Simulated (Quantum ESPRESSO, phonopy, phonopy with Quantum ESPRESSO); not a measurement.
# CaF2 (Fm-3m): a volume series of phonon spectra, part 2 of 2

Wanted: mode Grüneisen parameters of CaF2 and a free-energy fit over volumes.

What experiment has found for this phase:
- heat capacity C_P per formula unit 68.7 J/mol/K near room temperature (given in “High-Throughput Prediction of Finite-Temperature Properties using the Quasi-Harmonic Approximation”, 2016, arXiv:1603.06924)

Quantum ESPRESSO 7.5; DFT LDA, scalar-relativistic, plane waves, PseudoDojo norm-conserving pseudopotentials.

So far. Step 16 (Lattice dynamics at this volume, V/V0 0.985): The time given is that of the 2 pw.x runs on displaced cells behind this step.

## Step 17: Ground state at this cell, V/V0 1.03

This step: DFT LDA, scalar-relativistic, plane waves, PseudoDojo norm-conserving pseudopotentials (Quantum ESPRESSO 7.5).

System of this step: CaF2. Symmetry: Fm-3m, No. 225, cubic system. Conventional cell: a = 5.373 Å, b = 5.373 Å, c = 5.373 Å, α = 90.00°, β = 90.00°, γ = 90.00°. Ca has 8 F at 2.33 Å nearest. F has 4 Ca at 2.33 Å nearest. Farther neighbours and most contacts between anions are not listed.

The input, scf.in:

```
&control
   calculation = 'scf'
   prefix = 'x'
   outdir = './tmp'
   pseudo_dir = './pseudo'
   tprnfor = .true.
   tstress = .true.
/
&system
   ibrav = 0
   nat = 3
   ntyp = 2
   ecutwfc = 84.0
   occupations = 'fixed'
   nbnd = 14
/
&electrons
   conv_thr = 1.0d-12
   mixing_beta = 0.7
   electron_maxstep = 100
/
ATOMIC_SPECIES
 Ca     40.0780  Ca.upf
 F      18.9984  F.upf
CELL_PARAMETERS angstrom
     0.000000000    2.686548131    2.686548131
     2.686548131    0.000000000    2.686548131
     2.686548131    2.686548131    0.000000000
ATOMIC_POSITIONS crystal
 Ca     0.000000000   0.000000000   0.000000000
 F      0.250000000   0.250000000   0.250000000
 F      0.750000000   0.750000000   0.750000000
K_POINTS automatic
 8 8 8 0 0 0
```

Run with:

```
> OMP_NUM_THREADS=1 mpirun -n 4 pw.x -nk 4 -in scf.in > scf.out
```

The job ended after 13 s (4 MPI ranks of Arm Neoverse V1, shared host; 52 s of CPU time).

The run ends at a pressure of -2.82 GPa.

## Step 18: Zone-centre response

The input, ph.in:

```
phonons
&inputph
   prefix = 'x'
   outdir = './tmp'
   fildyn = 'x.dyn'
   tr2_ph = 1.0d-18
   epsil = .true.
/
0.000000000 0.000000000 0.000000000
```

scf.in is that of step 17.

Run with:

```
> OMP_NUM_THREADS=1 mpirun -n 4 ph.x -nk 4 -in ph.in > ph.out
```

Elapsed: 4.4 min, on 4 MPI ranks; 18 min of CPU time.

The Born charges sum to zero within 4.5e-4 e; the rest is removed before use. Acoustic frequencies in this log differ from zero by the error of the sum rule, which ph.x does not impose.

## Step 19: A displaced supercell

System of this step: CaF2. Symmetry: Imm2, No. 44, orthorhombic system. Conventional cell: a = 7.599 Å, b = 10.746 Å, c = 7.599 Å, α = 90.00°, β = 90.00°, γ = 90.00°. Nearest to Ca lie 8 F at 2.31 to 2.34 Å. Ca has 8 F at 2.33 Å nearest. Nearest to Ca lie 8 F at 2.33 Å. F has 4 Ca at 2.31 to 2.33 Å nearest. Farther neighbours and most contacts between anions are not listed.

The input, disp-00001.in:

```
&control
   calculation = 'scf'
   prefix = 'x'
   outdir = './tmp'
   pseudo_dir = './pseudo'
   tprnfor = .true.
   disk_io = 'none'
/
&system
   ibrav = 0
   nat = 24
   ntyp = 2
   ecutwfc = 84.0
   occupations = 'fixed'
   nbnd = 98
/
&electrons
   conv_thr = 1.0d-11
   mixing_beta = 0.7
   electron_maxstep = 100
/
ATOMIC_SPECIES
 Ca     40.0780  Ca.upf
 F      18.9984  F.upf
CELL_PARAMETERS angstrom
     0.000000000    5.373096263    5.373096263
     5.373096263    0.000000000    5.373096263
     5.373096263    5.373096263    0.000000000
ATOMIC_POSITIONS crystal
 Ca     0.002632027   0.000000000   0.000000000
 Ca     0.500000000   0.000000000   0.000000000
 Ca     0.000000000   0.500000000   0.000000000
 Ca     0.500000000   0.500000000   0.000000000
 Ca     0.000000000   0.000000000   0.500000000
 Ca     0.500000000   0.000000000   0.500000000
 Ca     0.000000000   0.500000000   0.500000000
 Ca     0.500000000   0.500000000   0.500000000
 F      0.125000000   0.125000000   0.125000000
 F      0.625000000   0.125000000   0.125000000
 F      0.125000000   0.625000000   0.125000000
 F      0.625000000   0.625000000   0.125000000
 F      0.125000000   0.125000000   0.625000000
 F      0.625000000   0.125000000   0.625000000
 F      0.125000000   0.625000000   0.625000000
 F      0.625000000   0.625000000   0.625000000
 F      0.375000000   0.375000000   0.375000000
 F      0.875000000   0.375000000   0.375000000
 F      0.375000000   0.875000000   0.375000000
 F      0.875000000   0.875000000   0.375000000
 F      0.375000000   0.375000000   0.875000000
 F      0.875000000   0.375000000   0.875000000
 F      0.375000000   0.875000000   0.875000000
 F      0.875000000   0.875000000   0.875000000
K_POINTS automatic
 3 3 3 0 0 0
```

Run with:

```
> OMP_NUM_THREADS=1 mpirun -n 2 pw.x -nk 2 -in disp-00001.in > disp-00001.out
```

It took 10 min on 2 MPI ranks.

## Step 20: Phonons, V/V0 1.03

This step: DFT LDA, scalar-relativistic, plane waves, PseudoDojo norm-conserving pseudopotentials (phonopy with Quantum ESPRESSO 4.10.0 / 7.5).

It took 12 min on 4 threads; 45 min of CPU time.

No mode is imaginary beyond numerical noise along the path. The highest zone-centre mode (no LO–TO term) moved by -4.8 % for a volume change of +3.0 %.

The time given is that of the 2 pw.x runs on displaced cells behind this step.

## Step 21: Self-consistent run, V/V0 0.97

This step: DFT LDA, scalar-relativistic, plane waves, PseudoDojo norm-conserving pseudopotentials (Quantum ESPRESSO 7.5).

System of this step: CaF2. It takes space group Fm-3m (No. 225, cubic). Conventional cell: a = 5.267 Å, b = 5.267 Å, c = 5.267 Å, α = 90.00°, β = 90.00°, γ = 90.00°. Nearest to Ca lie 8 F at 2.28 Å. Nearest to F lie 4 Ca at 2.28 Å. Farther neighbours and most contacts between anions are not listed.

scf.in, as its differences from that of step 18:

```diff
@@ -25,5 +25,5 @@
 CELL_PARAMETERS angstrom
-     0.000000000    2.686548131    2.686548131
-     2.686548131    0.000000000    2.686548131
-     2.686548131    2.686548131    0.000000000
+     0.000000000    2.633335106    2.633335106
+     2.633335106    0.000000000    2.633335106
+     2.633335106    2.633335106    0.000000000
 ATOMIC_POSITIONS crystal
```

Run with:

```
> OMP_NUM_THREADS=1 mpirun -n 4 pw.x -nk 4 -in scf.in > scf.out
```

Run time: 12 s. Hardware: 4 MPI ranks; 46 s of CPU time.

The run ends at a pressure of 3.31 GPa.

## Step 22: Born charges and dielectric tensor

ph.in is that of step 18.

scf.in is that of step 21.

Run with:

```
> OMP_NUM_THREADS=1 mpirun -n 4 ph.x -nk 4 -in ph.in > ph.out
```

It took 4.3 min on 4 MPI ranks.

The Born charges sum to zero within 4.5e-4 e; the rest is removed before use. Acoustic frequencies in this log differ from zero by the error of the sum rule, which ph.x does not impose.

## Step 23: Forces on a displaced cell

System of this step: CaF2. It takes space group Imm2 (No. 44, orthorhombic). The conventional cell has a = 7.448 Å, b = 10.533 Å, c = 7.448 Å, α = 90.00°, β = 90.00°, γ = 90.00°. Ca has 8 F at 2.26 to 2.30 Å nearest. Ca has 8 F at 2.28 Å nearest. Nearest to Ca lie 8 F at 2.28 Å. F has 4 Ca at 2.26 to 2.28 Å nearest. Farther neighbours and most contacts between anions are not listed.

disp-00001.in, as its differences from that of step 19:

```diff
@@ -25,7 +25,7 @@
 CELL_PARAMETERS angstrom
-     0.000000000    5.373096263    5.373096263
-     5.373096263    0.000000000    5.373096263
-     5.373096263    5.373096263    0.000000000
+     0.000000000    5.266670211    5.266670211
+     5.266670211    0.000000000    5.266670211
+     5.266670211    5.266670211    0.000000000
 ATOMIC_POSITIONS crystal
- Ca     0.002632027   0.000000000   0.000000000
+ Ca     0.002685214   0.000000000   0.000000000
  Ca     0.500000000   0.000000000   0.000000000
```

Run with:

```
> OMP_NUM_THREADS=1 mpirun -n 2 pw.x -nk 2 -in disp-00001.in > disp-00001.out
```

Run time: 9.3 min. Hardware: 2 MPI ranks.

## Step 24: Phonons, V/V0 0.97

This step: DFT LDA, scalar-relativistic, plane waves, PseudoDojo norm-conserving pseudopotentials (phonopy with Quantum ESPRESSO 4.10.0 / 7.5).

Wall time 11 min (4 threads).

Phonopy, LO-TO term from ph.x's tensors. The phonon branches at the labelled points (cm⁻¹):

```tsv
point	branch 1	branch 2	branch 3	branch 4	branch 5	branch 6	branch 7	branch 8	branch 9
Γ	0	0	0	301	301	357	357	357	506
halfway	123	123	221	269	269	285	369	369	478
X	176	204	204	219	219	348	373	373	422
halfway	181	201	222	225	227	339	370	370	418
U	191	194	240	244	261	319	363	364	406
jump to K	191	194	240	244	261	319	363	364	406
halfway	134	136	217	266	316	324	338	363	450
Γ	0	0	0	301	301	357	357	357	506
halfway	108	108	187	302	302	344	344	344	463
L	148	148	299	311	311	326	326	362	365
halfway	175	201	236	265	314	320	324	378	388
W	197	207	222	265	265	323	323	393	394
halfway	185	213	215	224	246	332	358	378	414
X	176	204	204	219	219	348	373	373	422
```

No mode is imaginary beyond numerical noise along the path. The highest zone-centre mode (no LO–TO term) moved by +5.1 % for a volume change of -3.0 %.

The time given is that of the 2 pw.x runs on displaced cells behind this step.

## Step 25: Ground state at this cell, V/V0 1.05

This step: DFT LDA, scalar-relativistic, plane waves, PseudoDojo norm-conserving pseudopotentials (Quantum ESPRESSO 7.5).

System of this step: CaF2. Symmetry: Fm-3m, No. 225, cubic system. Conventional cell: a = 5.408 Å, b = 5.408 Å, c = 5.408 Å, α = 90.00°, β = 90.00°, γ = 90.00°. Ca has 8 F at 2.34 Å nearest. Nearest to F lie 4 Ca at 2.34 Å. Farther neighbours and most contacts between anions are not listed.

scf.in, as its differences from that of step 22:

```diff
@@ -25,5 +25,5 @@
 CELL_PARAMETERS angstrom
-     0.000000000    2.633335106    2.633335106
-     2.633335106    0.000000000    2.633335106
-     2.633335106    2.633335106    0.000000000
+     0.000000000    2.703825443    2.703825443
+     2.703825443    0.000000000    2.703825443
+     2.703825443    2.703825443    0.000000000
 ATOMIC_POSITIONS crystal
```

Run with:

```
> OMP_NUM_THREADS=1 mpirun -n 4 pw.x -nk 4 -in scf.in > scf.out
```

The job ended after 13 s (4 MPI ranks; 53 s of CPU time).

The run ends at a pressure of -4.45 GPa.

## Step 26: Born charges and dielectric tensor

ph.in is that of step 22.

scf.in is that of step 25.

Run with:

```
> OMP_NUM_THREADS=1 mpirun -n 4 ph.x -nk 4 -in ph.in > ph.out
```

Wall time 4.4 min (4 MPI ranks).

ε∞:

```
2.33 0.00 0.00
0.00 2.33 0.00
0.00 0.00 2.33
```

The Born charges sum to zero within 4.6e-4 e; the rest is removed before use. Acoustic frequencies in this log differ from zero by the error of the sum rule, which ph.x does not impose.

## Step 27: A displaced supercell

System of this step: CaF2. The structure is orthorhombic, space group Imm2 (No. 44). The conventional cell has a = 7.648 Å, b = 10.815 Å, c = 7.648 Å, α = 90.00°, β = 90.00°, γ = 90.00°. Nearest to Ca lie 8 F at 2.33 to 2.36 Å. Nearest to Ca lie 8 F at 2.34 Å. Ca has 8 F at 2.34 Å nearest. Nearest to F lie 4 Ca at 2.33 to 2.34 Å. Farther neighbours and most contacts between anions are not listed.

disp-00001.in, as its differences from that of step 23:

```diff
@@ -25,7 +25,7 @@
 CELL_PARAMETERS angstrom
-     0.000000000    5.266670211    5.266670211
-     5.266670211    0.000000000    5.266670211
-     5.266670211    5.266670211    0.000000000
+     0.000000000    5.407650886    5.407650886
+     5.407650886    0.000000000    5.407650886
+     5.407650886    5.407650886    0.000000000
 ATOMIC_POSITIONS crystal
- Ca     0.002685214   0.000000000   0.000000000
+ Ca     0.002615209   0.000000000   0.000000000
  Ca     0.500000000   0.000000000   0.000000000
```

Run with:

```
> OMP_NUM_THREADS=1 mpirun -n 2 pw.x -nk 2 -in disp-00001.in > disp-00001.out
```

Elapsed: 11 min, on 2 MPI ranks; 21 min of CPU time.

## Step 28: Lattice dynamics at this volume, V/V0 1.05

This step: DFT LDA, scalar-relativistic, plane waves, PseudoDojo norm-conserving pseudopotentials (phonopy with Quantum ESPRESSO 4.10.0 / 7.5).

It took 15 min on 4 threads; 51 min of CPU time.

Phonopy, LO-TO term from ph.x's tensors. The phonon branches at the labelled points (cm⁻¹):

```tsv
point	branch 1	branch 2	branch 3	branch 4	branch 5	branch 6	branch 7	branch 8	branch 9
Γ	0	0	0	244	244	313	313	313	462
halfway	108	108	200	222	222	243	319	319	435
X	132	176	176	186	186	316	320	320	382
halfway	136	181	184	185	200	307	317	320	377
U	148	178	198	208	230	282	309	322	365
jump to K	148	178	198	208	230	282	309	322	365
halfway	120	127	187	224	265	273	287	322	411
Γ	0	0	0	244	244	313	313	313	462
halfway	102	102	159	248	248	298	298	305	424
L	142	142	240	267	267	269	269	328	345
halfway	162	184	193	224	259	274	281	343	346
W	152	165	196	251	251	265	265	347	353
halfway	140	172	191	206	206	298	305	328	372
X	132	176	176	186	186	316	320	320	382
```

No mode is imaginary beyond numerical noise along the path. The highest zone-centre mode (no LO–TO term) moved by -7.8 % for a volume change of +5.0 %.

The time given is that of the 2 pw.x runs on displaced cells behind this step.

## Step 29: How the modes move with volume

This step: DFT LDA, scalar-relativistic, plane waves, PseudoDojo norm-conserving pseudopotentials (phonopy 4.10.0).

This step gave:

```
share of modes with a negative Grüneisen parameter : 0
```

Mean Grüneisen, by row:

```tsv
T (K)	heat-capacity-weighted mean	root mean square
50	1.446	1.585
100	1.685	1.79
200	1.731	1.816
300	1.733	1.814
500	1.732	1.811
800	1.732	1.81
```

Table of mean mode Grueneisen parameter by wavenumber:

```tsv
wavenumber (cm⁻¹)	mean mode Grueneisen parameter
8	-
24	0.772
57	1.1
73	1.16
106	0.991
122	1.13
138	1.01
170	1.55
187	1.87
203	1.94
235	1.97
252	1.95
284	2.05
300	2.01
316	1.96
349	1.7
365	1.49
381	1.35
414	1.22
430	1.18
463	1.16
479	1.16
```

Volume series, by row:

```tsv
V/V0	V (Å³/atom)	pressure (GPa)	E - E0 (meV/atom)	gap (eV)	zero-point energy (meV/atom)	lowest on the path (cm⁻¹)	highest at Gamma without the LO-TO term (cm⁻¹)
0.97	12.17	3.311	3.805	7.62	52.95	0	356.9
0.985	12.36	1.581	0.927	7.522	51.59	0	348.2
1	12.55	-0.01	0	7.427	50.27	0	339.7
1.015	12.74	-1.474	0.867	7.334	48.97	0	331.4
1.03	12.93	-2.821	3.385	7.244	47.71	0	323.4
1.05	13.18	-4.451	9.083	7.127	46.06	0	313.2
```

Optical frequency at Gamma without the LO-TO term against V/V0:

```tsv
V/V0	mode 4 (cm⁻¹)	mode 7 (cm⁻¹)
0.9700	301	357
0.9850	290	348
1.0000	279	340
1.0150	268	331
1.0300	258	323
1.0500	244	313
```

Grüneisen at points, by row:

```tsv
point	branch	frequency (cm⁻¹)	mode Grüneisen parameter
Γ	4	279	2.57
Γ	6	339.7	1.64
Γ	9	488.5	1.15
X	1	159.5	3.53
X	2	197.9	1.08
X	4	202.2	2.73
X	6	335.3	1.22
X	7	351.1	1.95
X	9	406.3	1.28
U	1	174.3	3.13
U	2	189	0.96
U	3	223.7	2.39
U	4	231.1	1.9
U	5	250.5	1.46
U	6	303.5	1.59
U	7	341.2	2.06
U	8	346.5	1.6
U	9	389.6	1.37
K	1	174.3	3.13
K	2	189	0.96
K	3	223.7	2.39
K	4	231.1	1.9
K	5	250.5	1.46
K	6	303.5	1.59
K	7	341.2	2.06
K	8	346.5	1.6
K	9	389.6	1.37
L	1	146.4	0.48
L	3	275.9	2.71
L	4	294.5	1.83
L	6	302.6	2.47
L	8	350.5	1.37
L	9	355.1	0.59
W	1	179.7	3.13
W	2	191.1	2.78
W	3	213.4	1.51
W	4	259.6	0.68
W	6	300.2	2.44
W	8	374.8	1.65
W	9	377	1.37
```

## Step 30: Quasi-harmonic fit by phonopy

Numbers from this step:

| Property | Result |
| --- | --- |
| volume expansion coefficient at 300 K | 55.54 1e-6/K |
| isothermal bulk modulus at 300 K | 91.65 GPa |
| C_P at 300 K | 22.41 J/mol-atom/K |
| Grüneisen parameter at 300 K | 1.806 |

Table of energy (each curve on its own zero) by volume; values in meV/atom:

```tsv
volume (Å³/atom)	static	F at 0 K	F at 300 K	F at 900 K
12.174	3.8	7.17	9.71	19.5
12.362	0.93	2.93	4.53	10.6
12.550	0	0.68	1.3	3.54
12.739	0.87	0.25	-0.14	-1.76
12.927	3.38	1.5	0.05	-5.51
13.178	9.08	5.55	2.61	-8.3
```

Phonopy-qha, vinet fit of F(V) at each temperature; no electronic free energy. Qha vinet, by row:

```tsv
T (K)	fitted volume (Å³/atom)	alpha_V (1e-6/K)	B_T (GPa)	C_P (J/mol-atom/K)	Grueneisen
75	12.69	12.59	98.06	5.429	1.712
100	12.7	21.52	97.62	9.209	1.732
125	12.71	29.56	97.04	12.52	1.755
150	12.72	36.09	96.38	15.16	1.769
175	12.73	41.24	95.66	17.2	1.779
200	12.74	45.32	94.9	18.78	1.786
225	12.76	48.6	94.12	20.01	1.791
250	12.77	51.29	93.31	20.98	1.796
275	12.79	53.57	92.49	21.76	1.801
300	12.81	55.54	91.65	22.41	1.806
325	12.83	57.28	90.8	22.94	1.811
350	12.85	58.85	89.94	23.4	1.816
375	12.87	60.3	89.06	23.8	1.821
400	12.88	61.66	88.17	24.14	1.827
425	12.9	62.96	87.27	24.45	1.832
450	12.93	64.21	86.36	24.73	1.838
475	12.95	65.42	85.44	24.99	1.844
500	12.97	66.62	84.51	25.23	1.851
525	12.99	67.82	83.57	25.46	1.857
550	13.01	69.01	82.62	25.67	1.864
575	13.03	70.21	81.66	25.88	1.871
```

Volume expansion coefficient, phonopy-qha, Vinet against temperature:

```tsv
temperature (K)	volume expansion coefficient, phonopy-qha, Vinet (1e-6/K)
75	12.6
100	21.5
125	29.6
150	36.1
175	41.2
200	45.3
225	48.6
250	51.3
275	53.6
300	55.5
325	57.3
350	58.9
375	60.3
400	61.7
425	63.0
450	64.2
475	65.4
500	66.6
525	67.8
550	69.0
575	70.2
```

The fit gives a volume expansion of 55.5 × 10⁻⁶/K at 300 K.

## Step 31: What came out

```
volume expansion coefficient at 300 K  : 55.54 1e-6/K
isothermal bulk modulus at 300 K       : 91.65 GPa
C_P at 300 K                           : 22.41 J/mol-atom/K
Grüneisen parameter at 300 K           : 1.806
mean mode Grüneisen parameter at 300 K : 1.73
```

In words: Near room temperature CaF2 expands by 55.5 × 10⁻⁶/K in volume by LDA, with C_P = 22.4 J/(mol K) per mole of atoms and B_T = 91.7 GPa. The q-mesh is coarse, and the expansion can converge slowly with it. The table stops at 575 K because beyond it the fitted volume comes within 1 % of the largest computed cell, where the fit loses its support. C_P at room temperature is 90 % of the classical 3R an atom, so the stiffest modes are still partly frozen out. A measured heat capacity per formula unit near room temperature is 68.7 J/mol/K (arXiv:1603.06924); the calculated 67.2 J/mol/K differs by -2 %. The heat-capacity-weighted Grüneisen parameter goes from 1.45 at 50 K to 1.73 at 800 K. Weighting γ by the density of states and each mode's heat capacity at 300 K, modes below 160 cm⁻¹ give about 7 % of the sum of γC that drives the expansion, those up to 330 cm⁻¹ 72 % and the rest 21 %. Among the labelled points γ is largest for branch 1 at X (160 cm⁻¹, 3.5) and smallest for branch 1 at L (146 cm⁻¹, 0.48). The supercell is small: only its own wavevectors are exact, and branches between them are interpolated and can be misplaced.

[Logs are printed without paths, hosts, clocks, repeated set-up lines and the standing remarks that a program may print on its own settings, such as how far it seeks lower states.]

[Hosts, paths, dates, database ids (printed as entryN), source tags and the programs' standing remarks are cut or masked in the printed files.]

[A step with changed settings may run another functional than the one named; its input shows which.]

[Of the runs on displaced cells, only some may be shown.]
